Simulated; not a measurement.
## BAs (F-43m): ε∞ against volume, fitted and tested on a withheld row

System: BAs (F-43m), 1 B and 1 As in the cell. From the study “BAs (F-43m): zone-centre modes under pressure”.

Method: DFT LDA, scalar-relativistic, plane waves, PAW; PAW set soft_1. Settings shared by all rows: cutoff 420 eV. The PAW files were made for PBE; the program adapts parts of them to the functional of the run, but their partial waves stay those of PBE, an approximation that was not tested in this session. Only the zone centre was solved, so an instability at another wavevector cannot show here.

Each row is one cell with its response, relaxed at fixed volume as far as symmetry leaves anything free; energies are extrapolated to zero smearing, and E0 is that at rest; shape and atoms are relaxed in each cell where symmetry leaves them free.

Computed values, one withheld:

```tsv
volume (Å³/atom)	ε∞
11.918	9.3451
12.183	9.3991
12.447	?
12.712	9.5193
12.977	9.5862
13.11	9.6214
13.242	9.6578
13.507	9.7346
13.772	9.8167
14.036	9.9047
```

Q: Fit the rows given and predict the ε∞ at volume = 12.447 Å³/atom.

**Law.** No simple law fixes how ε∞ follows the volume; over a few percent its logarithm is smooth, so a cubic in u = ln(V/13.11) is fitted. In symbols, ln ε∞ = c0 + c1 u + c2 u² + c3 u³.

**Fit.** Least squares on 9 rows gives c0 = 2.264, c1 = 0.369515, c2 = 0.752526 and c3 = 0.830721.

```tsv
volume (Å³/atom)	ln ε∞	computed	fit	computed − fit
11.918	2.2349	9.3451	9.34549	-0.00039
12.183	2.2406	9.3991	9.39917	-0.00007
12.712	2.2533	9.5193	9.51909	0.00021
12.977	2.2603	9.5862	9.58606	0.00014
13.11	2.2640	9.6214	9.62150	-0.00010
13.242	2.2678	9.6578	9.65792	-0.00012
13.507	2.2757	9.7346	9.73488	-0.00028
13.772	2.2841	9.8167	9.81713	-0.00043
14.036	2.2930	9.9047	9.90450	0.00020
```

At u = 0 the slope d ln ε∞ / d ln V is 0.37, so ε∞ rises as the cell expands.

**Prediction.** At volume = 12.447 Å³/atom, the fit gives ln ε∞ = 2.2467, so the law predicts 9.45680. The computed value is 9.4571, 0.00030 above the prediction (under 0.1 % of it). The row lies between fitted rows, so this is an interpolation.

Wall times in the study that this comes from, which may hold more runs than are used here (LDA, BAs, 2 atoms, cutoff 420 eV), all on 4 threads of Intel Xeon Platinum 8581C at 2.30GHz (Emerald Rapids), shared host:

| run | k-mesh | runs | wall time |
| --- | --- | --- | --- |
| cell relaxation | 10×10×10 | 1 | 1.9 s |
| cell relaxation | 12×12×12 | 1 | 1.6 s |
| DFPT phonons and Raman tensors | 12×12×12 | 1 | 41 s |
| SCF | 12×12×12 | 9 | 0.5 to 0.83 s each |
| DFPT phonons | 12×12×12 | 9 | 12 to 14 s each |

[Logs are printed without paths, hosts, clocks, repeated set-up lines and the standing remarks that a program may print on its own settings, such as how far it seeks lower states.]

[Hosts, paths, dates, database ids (printed as entryN), source tags and the programs' standing remarks are cut or masked in the printed files.]
